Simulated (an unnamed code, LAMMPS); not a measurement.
## Charge trapping in amorphous 59Ga2O3-41P2O5 (mol %) (192 atoms)

Aim: add and remove one electron in amorphous 59Ga2O3-41P2O5 (mol %) (192 atoms), with atoms held and relaxed, and read trapping energy and localisation.

Main program and level: unnamed code; Kohn-Sham DFT, r2SCAN, PAW (set soft_1), plane waves.

**1. The starting structure**

The cell holds 192 atoms: 39 Ga, 27 P and 126 O. Cell: a = 13.261 Å, b = 13.261 Å, c = 13.261 Å, α = 90.0°, β = 90.0°, γ = 90.0°. 192 atoms (39 Fe, 27 P, 126 O) placed at random at 3.33 g/cm³, melted at 5000 K for 10 ps at fixed volume with the Morse and Coulomb pair potential with partial charges (Pedone, Malavasi, Menziani, Cormack and Segre, J. Phys. Chem. B 110, 11780 (2006)). Quenched from 5000 K to 300 K at 100 K/ps and fixed volume, held 10 ps at zero pressure, then minimised at fixed cell. Then Fe was replaced by Ga and the cell scaled by 1.005 (the potential has no terms for the new elements, so the cell is a start for a DFT relaxation).

Limits known from the start: The quench rate of 100 K/ps is many orders above laboratory rates, so the cell is likely richer in defects and strain than a real sample. The network of bonds at the start is that of the classical potential that made the cell, and needn't be the one that DFT or experiment would give. Only the Γ point is sampled, in a cell whose shortest periodic width is 13 Å.

**2. Single point at the start**

The forces at the start show how far the geometry lies from a minimum of this functional.

input.yaml reads:

```yaml
crystal:
  lattice:
    - [13.26072, 0.0, 0.0]
    - [0.0, 13.26072, 0.0]
    - [0.0, 0.0, 13.26072]
  atoms:
    - { symbol: Ga, position: [0.79441, 0.19354, 0.43631] }
    - { symbol: Ga, position: [0.13732, 0.06653, 0.037] }
    - { symbol: Ga, position: [0.84414, 0.81546, 0.92146] }
    - { symbol: Ga, position: [0.67695, 0.82568, 0.7315] }
    - { symbol: Ga, position: [0.28805, 0.80788, 0.57821] }
    - { symbol: Ga, position: [0.1213, 0.75905, 0.40581] }
    - { symbol: Ga, position: [0.92243, 0.69651, 0.70909] }
    - { symbol: Ga, position: [0.15397, 0.52956, 0.10203] }
    - { symbol: Ga, position: [0.50602, 0.66258, 0.17704] }
    - { symbol: Ga, position: [0.80568, 0.00501, 0.29925] }
    - { symbol: Ga, position: [0.5396, 0.26542, 0.85693] }
    - { symbol: Ga, position: [0.28567, 0.02628, 0.71378] }
    - { symbol: Ga, position: [0.20893, 0.24681, 0.69303] }
    - { symbol: Ga, position: [0.43685, 0.87192, 0.78664] }
    - { symbol: Ga, position: [0.99812, 0.15014, 0.57548] }
    - { symbol: Ga, position: [0.91286, 0.44789, 0.79222] }
    - { symbol: Ga, position: [0.21326, 0.49873, 0.44842] }
    - { symbol: Ga, position: [0.11568, 0.62976, 0.59196] }
    - { symbol: Ga, position: [0.10258, 0.64329, 0.84602] }
    - { symbol: Ga, position: [0.74687, 0.98813, 0.54792] }
    - { symbol: Ga, position: [0.22845, 0.83039, 0.16916] }
    - { symbol: Ga, position: [0.09448, 0.8406, 0.70518] }
    - { symbol: Ga, position: [0.5844, 0.11393, 0.4565] }
    - { symbol: Ga, position: [0.90215, 0.9314, 0.7049] }
    - { symbol: Ga, position: [0.94614, 0.89669, 0.46908] }
    - { symbol: Ga, position: [0.34, 0.20153, 0.12866] }
    - { symbol: Ga, position: [0.93903, 0.2486, 0.93953] }
    - { symbol: Ga, position: [0.76066, 0.34204, 0.23101] }
    - { symbol: Ga, position: [0.55199, 0.05033, 0.68257] }
    - { symbol: Ga, position: [0.75658, 0.24743, 0.64347] }
    - { symbol: Ga, position: [0.04085, 0.92564, 0.2151] }
    - { symbol: Ga, position: [0.73014, 0.79099, 0.38636] }
    [... 154 atom lines left out ...]
    - { symbol: O, position: [0.97004, 0.84315, 0.61518] }
    - { symbol: O, position: [0.74422, 0.35348, 0.08895] }
    - { symbol: O, position: [0.0273, 0.80418, 0.11554] }
    - { symbol: O, position: [0.89465, 0.71434, 0.02411] }
    - { symbol: O, position: [0.67471, 0.2057, 0.52306] }
    - { symbol: O, position: [0.0223, 0.25008, 0.25774] }
kpoints:
  mp_grid: { grid: [1, 1, 1] }
hamiltonian:
  xc: r2scan
  pseudopotentials: { kind: paw, paw: { folder: soft_1 } }
scf:
  occupations: { method: fixed }
output:
  forces: true
```

Run with:

```bash
dft run input.yaml --threads 16 --pin off --max-ram 31232MiB --backend cpu --events-out ev --progress --plain --runs-dir out
```

Numbers of over 12 decimals in the logs are rounded to 6 here.

What it wrote:

```text
[...]
Pseudopotentials: kind: paw
Pseudopotential: Ga, paw, valence charge 13, recommended cutoff 500 eV (meta_gga), soft_1/Ga.paw
Pseudopotential: P, paw, valence charge 5, recommended cutoff 500 eV (meta_gga), soft_1/P.paw
Pseudopotential: O, paw, valence charge 6, recommended cutoff 500 eV (meta_gga), soft_1/O.paw
[... 6 lines on functional and potentials left out ...]
Crystal: 192 atoms, lattice volume = 2331.854 Å³
Basis set: ecut = 500 eV, 59085 PW (Γ), exchange–correlation on 400×400×400 points (64 copies of the dense FFT grid, shifted against one another)
Bands: 891, of which v1, the nominal top of the filled ones, is band 699 counted from 1 (698 counted from 0)
Symmetry: 1 space group operations
Space group: P1 (ITA 1), of the structure as read, at distance tolerance 1.3e-4 Å
k-points: 1
[... 10 lines on functional and potentials left out ...]
Initial density: superposition of atomic densities (chi_scale 0.1, normalization cell, long waves 69 % of neutral atoms (reshape's long-wave potential 1.69 eV rms, cloud 1.88 Å wide))
Initial wavefunctions: pseudopotential atomic-orbital guess
[...]
SCF iter   1: F=—  HF=-240092.927925 eV  |F-HF|=—  |Δ(HF+E_count)|=         —  Δρ=1.29e-1  dr2=2.70e2  dr2_τ=2.50e1  ethr=3.10e-3  ⟨swp⟩=5.0  Hψ=3141  notcnv=0  defer=190
preconditioner: auto → Resta (q_TF=auto, 2.505 Å⁻¹)  ε∞=3.2  [insulator: Δε(μ)=2.254 eV  Ē_g=19.604 eV  n_scr=618 (ndim 8)  ℏωp=28.8 eV  f_vac=0.090  ε∞_Penn≈3.2]
[...]
SCF iter  13: F=—  HF=-240023.762868 eV  |F-HF|=—  |Δ(HF+E_count)|=   6.34e-7  Δρ=2.05e-6  dr2=1.19e-7  dr2_τ=9.98e-9  ethr=1.22e-10  ⟨swp⟩=3.0  Hψ=1407  notcnv=0  defer=189
SCF iter  14: F=-240023.762868 eV  HF=-240023.762868 eV  |F-HF|=4.37e-8  |Δ(HF+E_count)|=   1.32e-7  Δρ=1.12e-6  dr2=3.25e-8  dr2_τ=2.60e-9  ethr=7.15e-12  ⟨swp⟩=5.0  Hψ=2686  notcnv=0
SCF 1 converged in 14 iterations: F = -240023.762868 eV  dr2 = 3.25e-8
[...]
SCF converged after 14 iterations
Free energy (F): -240023.762868 eV
Harris-Foulkes:  -240023.762868 eV  (|F-HF|=4.37e-8)
Internal energy: -240023.762868 eV  (E = F + TS)
E sigma→0 (E₀):  -240023.762868 eV
Fermi energy:    5.008466 eV
--- Per-component energies (eV) ---
[...]
Σ components = -240023.762868   (vs F -240023.762868, Δ=0.00e0)
--- Forces (eV/Å), atoms counted from 1 ---
  atom   1  Ga    -0.41544749     0.09595023     1.11136261
  atom   2  Ga    -0.12856441    -1.70187098    -0.00542183
  atom   3  Ga     0.81901195     0.94256369     0.07370866
  atom   4  Ga     0.67217715     0.82885785    -0.18914295
[...]
atom 192  O      1.22209640     0.41244803     0.23342006
  max |Σ_I F_I| component: 1.30e-4 eV/Å
```

Elapsed: 68 s, on 16 threads of Arm Neoverse V1, shared host; peak memory 8.4 GiB.

The r.m.s. force at the start is 1.0 eV/Å.

**3. Relaxation**

With the cell held, the atoms are moved downhill towards a nearby minimum.

input.yaml reads:

```yaml
crystal:
  lattice:
    - [13.26072, 0.0, 0.0]
    - [0.0, 13.26072, 0.0]
    - [0.0, 0.0, 13.26072]
  atoms:
    [... the 192 atom lines of step 2 ...]
kpoints:
  mp_grid: { grid: [1, 1, 1] }
hamiltonian:
  xc: r2scan
  pseudopotentials: { kind: paw, paw: { folder: soft_1 } }
scf:
  occupations: { method: fixed }
output:
  forces: true
relax:
  f_tol: 0.05
  max_steps: 120
```

What it wrote:

```text
Engine: dft, aarch64-unknown-linux-gnu
Pseudopotentials: kind: paw
Pseudopotential: Ga, paw, valence charge 13, recommended cutoff 500 eV (meta_gga), soft_1/Ga.paw
Pseudopotential: P, paw, valence charge 5, recommended cutoff 500 eV (meta_gga), soft_1/P.paw
Pseudopotential: O, paw, valence charge 6, recommended cutoff 500 eV (meta_gga), soft_1/O.paw
Functional definition: r2SCAN
  parameter k0 = 0.174
  parameter k1 = 0.065
  parameter a1 = 4.9479
  exchange = r2scan_x(k0 = k0, k1 = k1, a1 = a1)
  correlation = r2scan_c
Crystal: 192 atoms, lattice volume = 2331.854 Å³
Basis set: ecut = 500 eV, 59085 PW (Γ), exchange–correlation on 400×400×400 points (64 copies of the dense FFT grid, shifted against one another)
Bands: 891, of which v1, the nominal top of the filled ones, is band 699 counted from 1 (698 counted from 0)
Symmetry: 1 space group operations
Space group: P1 (ITA 1), of the structure as read, at distance tolerance 1.3e-4 Å
k-points: 1
Non-local potential: Ga, projectors of the file, l = 0: 2, l = 1: 2, l = 2: 3, l = 3: 1
Non-local potential: P, projectors of the file, l = 0: 2, l = 1: 2, l = 2: 1
Non-local potential: O, projectors of the file, l = 0: 2, l = 1: 2, l = 2: 1
PAW form: soft (Blöchl's): semilocal exchange-correlation on the pseudo side does not see the compensation charge
PAW frozen core: Ga, regenerated for the run's functional (the file was generated under x = pbe(κ = 0.804, μ = 0.219515), c = pbe(β = 0.066725))
PAW frozen core: P, regenerated for the run's functional (the file was generated under x = pbe(κ = 0.804, μ = 0.219515), c = pbe(β = 0.066725))
PAW frozen core: O, regenerated for the run's functional (the file was generated under x = pbe(κ = 0.804, μ = 0.219515), c = pbe(β = 0.066725))
PAW one-centre angular grid: Ga, 590 points (default); XC on 160 Gauss nodes
PAW one-centre angular grid: P, 302 points (default); XC on 160 Gauss nodes
PAW one-centre angular grid: O, 302 points (default); XC on 160 Gauss nodes
Initial density: superposition of atomic densities (chi_scale 0.1, normalization cell, long waves 69 % of neutral atoms (reshape's long-wave potential 1.69 eV rms, cloud 1.88 Å wide))
Initial wavefunctions: pseudopotential atomic-orbital guess
Functional: x = r2scan, c = r2scan; τ floored in thin density (d = 2e-4 eV/Å³)
SCF iter   1: F=—  HF=-240092.927923 eV  |F-HF|=—  |Δ(HF+E_count)|=         —  Δρ=1.29e-1  dr2=2.70e2  dr2_τ=2.50e1  ethr=3.10e-3  ⟨swp⟩=5.0  Hψ=3141  notcnv=0  defer=190
preconditioner: auto → Resta (q_TF=auto, 2.505 Å⁻¹)  ε∞=3.2  [insulator: Δε(μ)=2.254 eV  Ē_g=19.604 eV  n_scr=618 (ndim 8)  ℏωp=28.8 eV  f_vac=0.090  ε∞_Penn≈3.2]
SCF iter   2: F=—  HF=-240029.504619 eV  |F-HF|=—  |Δ(HF+E_count)|=    6.34e1  Δρ=5.43e-2  dr2=3.81e1  dr2_τ=3.87e0  ethr=3.10e-3  ⟨swp⟩=4.0  Hψ=1648  notcnv=0  defer=189
[...]
relax step  10: F+E_penalty+E_count = -240040.87652388 eV  Δ(F+E_penalty+E_count) = -8.997e-2 eV  max|allowed force component| = 1.783e-1 eV/Å  Δτ_max = 0.0966 Å  (11 SCF iters, accepted)
relax step  15: F+E_penalty+E_count = -240040.98269994 eV  Δ(F+E_penalty+E_count) = -3.389e-2 eV  max|allowed force component| = 1.590e-1 eV/Å  Δτ_max = 0.0953 Å  (10 SCF iters, accepted)
relax step  20: F+E_penalty+E_count = -240041.02157383 eV  Δ(F+E_penalty+E_count) = -5.785e-3 eV  max|allowed force component| = 9.172e-2 eV/Å  Δτ_max = 0.0562 Å  (7 SCF iters, dr2 threshold 3.82e-6 eV, accepted)
relax step  25: F+E_penalty+E_count = -240041.04912377 eV  Δ(F+E_penalty+E_count) = -4.715e-3 eV  max|allowed force component| = 5.741e-2 eV/Å  Δτ_max = 0.0170 Å  (6 SCF iters, dr2 threshold 6.77e-6 eV, accepted)
relax step  30: F+E_penalty+E_count = -240041.14684592 eV  Δ(F+E_penalty+E_count) = -3.557e-2 eV  max|allowed force component| = 1.203e-1 eV/Å  Δτ_max = 0.2000 Å  (8 SCF iters, dr2 threshold 6.02e-6 eV, accepted)
relax step  35: F+E_penalty+E_count = -240041.29879894 eV  Δ(F+E_penalty+E_count) = -2.440e-2 eV  max|allowed force component| = 9.580e-2 eV/Å  Δτ_max = 0.1500 Å  (10 SCF iters, accepted)
relax step  37: F+E_penalty+E_count = -240041.30993379 eV  Δ(F+E_penalty+E_count) = -1.113e-2 eV  max|allowed force component| = 9.358e-2 eV/Å  Δτ_max = 0.0432 Å  (9 SCF iters, accepted)
Step cancelled. What follows is not a result of the run: it is the report of the last solve that finished, which converged after 9 SCF iterations.
Free energy (F): -240041.309934 eV
Harris-Foulkes:  -240041.309934 eV  (|F-HF|=5.82e-10)
Internal energy: -240041.309934 eV  (E = F + TS)
E sigma→0 (E₀):  -240041.309934 eV
Fermi energy:    4.849422 eV
--- Per-component energies (eV) ---
  E_band       = -6842.226568
  E_kinetic    = 28041.863898
  E_local      = -140840.264204  (includes V_loc(G=0)·N_el)
  E_nonlocal   = 4021.914331
  E_hartree    = 70483.453227
  E_xc         = -13037.390205
  E_vxc        = -16953.476172  (∫ρ·V_xc dr)
  E_paw        = -114766.291883  (= ΣΔE_a)
  E_vpaw       = -23132.240434  (= ΣTr[D̂ρ^β])
  E_aug_tail   = 0.036328  (compensation charges beyond the density's cutoff)
  E_vtau       = 1053.032162  (kinetic-family band-sum trace: ∫τ·v_τ [+ j·A + Jᵃ·Aᵃ] dr)
  E_ewald      = -73912.684554
  E_core_change = -31.946871  (= ΣΔE_core)
  E_smearing   = -0.000000  (= −TS)
  E_closure    = -0.000000  (closes the sum)
  Σ components = -240041.309934   (vs F -240041.309934, Δ=0.00e0)
--- Forces (eV/Å), atoms counted from 1 ---
  atom   1  Ga    -0.01740802    -0.00027347     0.03136460
  atom   2  Ga     0.01649718    -0.00853713    -0.01321466
  atom   3  Ga    -0.02605153    -0.02200149     0.03757794
  atom   4  Ga    -0.00334832    -0.00795780     0.01483606
  atom   5  Ga    -0.02605089     0.01016320     0.01342251
  atom   6  Ga     0.01269030    -0.00531763    -0.03025707
  atom   7  Ga     0.05635989    -0.06137961     0.00524001
  atom   8  Ga     0.02213333     0.00712750     0.00538701
[...]
atom  13  Ga    -0.00560319     0.00778430     0.02521646
  atom  14  Ga     0.00175878     0.01043069     0.00108163
[...]
atom 191  O     -0.00882086    -0.01167208    -0.00017907
  atom 192  O     -0.01833712     0.00112784    -0.01250977
  max |Σ_I F_I| component: 1.05e-4 eV/Å
End of that report.
Error: SIGTERM received: cancelled by the caller after 37 completed ionic steps
```

Elapsed: 25 min, on 16 threads; peak memory 8.4 GiB.

The relaxation was stopped at its limit after 37 steps, 17.5 eV below its start, with a largest force component of 0.094 eV/Å.

(Part 1 of 4 ends here.)

[Logs are printed without paths, hosts, clocks, repeated set-up lines and the standing remarks that a program may print on its own settings, such as how far it seeks lower states.]

[Hosts, paths, dates, database ids (printed as entryN), source tags and the programs' standing remarks are cut or masked in the printed files.]
